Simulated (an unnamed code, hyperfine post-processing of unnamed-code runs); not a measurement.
# NaCrGe2O6: isotropic lines and sites in a paramagnetic 23Na spectrum

Calculated values: DFT, PBEsol+U, plane-wave PAW, default files (PAW set soft_2), collinear spin, scalar-relativistic (unnamed code), contact and point-dipole shifts scaled to 320 K with Θ = 0 K (a pure Curie law); spin-only moments, above the ordering temperature.

```xyz
20
Lattice="4.9576 -4.4220 0.0000 4.9576 4.4220 0.0000 -1.6461 0.0000 5.2054" Properties=species:S:1:pos:R:3 pbc="T T T"
Ge    2.5057   -0.8595    1.1726
Ge    6.5864   -0.8595    1.4301
Ge    5.7634    0.8595    4.0328
Ge    1.6826    0.8595    3.7753
Cr    4.5460   -3.6482    1.3014
Cr    3.7230    3.6482    3.9041
Na    3.7230   -1.7335    3.9041
Na    4.5460    1.7335    1.3014
O     3.6156   -0.1332    0.0178
O     5.4764   -0.1332    2.5849
O     4.6534    0.1332    5.1876
O     2.7926    0.1332    2.6205
O     3.0377   -2.4413    1.6270
O     6.0544   -2.4413    0.9757
O     5.2313    2.4413    3.5784
O     2.2147    2.4413    4.2297
O     0.8180   -0.7337    0.6706
O     8.2741   -0.7337    1.9321
O     7.4511    0.7337    4.5348
O    -0.0051    0.7337    3.2733
```

23Na MAS at 7.05 T (79.4 MHz), 40 kHz, 320 K; contact and dipolar shift alone, no orbital or quadrupolar part; lines under 1.5 % of the strongest are left out. NMR lines, with heights relative to the strongest:

```
position (ppm)  intensity
         364.7        1.5
         868.2        6.6
        1371.7        100
        1875.2        8.3
```

Q: Find the isotropic shifts among the lines and assign them to the Na sites.

Sidebands are spaced by 503 ppm (the spinning rate over the resonance of 79.4 MHz). An isotropic line need not be the tallest: it is the area-weighted centre of its own family of sidebands, and the one that stays put when the rate is changed. Isotropic shifts: 1372 ppm for atom 7 and the 1 atom equivalent to it (3 Cr through links of 97 to 102° (6)), reduced anisotropy -503 ppm.

Run time: 17 s on 4 threads of Intel Xeon 6975P-C (Granite Rapids), shared host (unnamed code, SCF and fields at the nuclei, PBEsol+U, spin-polarised, NaCrGe2O6, 20 atoms, k-mesh 4×4×5, cutoff 420 eV).

[Logs are printed without paths, hosts, clocks, repeated set-up lines and the standing remarks that a program may print on its own settings, such as how far it seeks lower states.]

[Hosts, paths, dates, database ids (printed as entryN), source tags and the programs' standing remarks are cut or masked in the printed files.]
